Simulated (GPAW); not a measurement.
Two runs on KCl (Sylvite).

```
K Cl
1.0
     0.00000    3.14647    3.14647
     3.14647    0.00000    3.14647
     3.14647    3.14647    0.00000
K Cl
1 1
Direct
  0.00000 0.00000 0.00000
  0.50000 0.50000 0.50000
```

The cell and positions come from the Crystallography Open Database and are kept as given unless a step says otherwise.

The first (GPAW, G0W0 on PBE, PAW, 4×4×4 mesh, 341 bands, screening to 180 eV, Godby-Needs plasmon pole) moved the gap on the mesh from 5.19 eV to 8.04 eV.

**Question.** What gap does the second give (GPAW, one-shot PBE0 on PBE, PAW, 4×4×4 mesh, static)?

7.25 eV, that is −0.79 eV from the first. A hybrid holds a fixed share of exchange, and no screening is computed.

Measured cost of this study's runs, whether or not they are used above (GPAW, KCl, 2 atoms, cutoff 450 eV), all on 4 MPI ranks of Arm Neoverse V1, shared host:

| run | level | k-mesh | bands | screening cutoff | frequencies | wall time |
| --- | --- | --- | --- | --- | --- | --- |
| SCF | PBE | 6×6×6 | – | – | – | 7.2 s |
| states at fixed density | PBE | 4×4×4 | 745 | – | – | 13 s |
| G0W0 | PBE | 4×4×4 | 341 | 180 eV | plasmon pole | 2 min |
| hybrid levels | PBE0 on PBE | 4×4×4 | – | – | – | 3.4 s |

Each time is that of one step. Some steps read the files of earlier runs, which need not all be listed here.

[Paths, hosts, dates, memory and timing lines, banners, echoed tables and standing remarks are left out of the program output.]

[Logs are printed without paths, hosts, clocks, repeated set-up lines and the standing remarks that a program may print on its own settings, such as how far it seeks lower states.]

[Runs of the session that timed out or met a known fault of the program may be left out.]

[Hosts, paths, dates, database ids (printed as entryN), source tags and the programs' standing remarks are cut or masked in the printed files.]
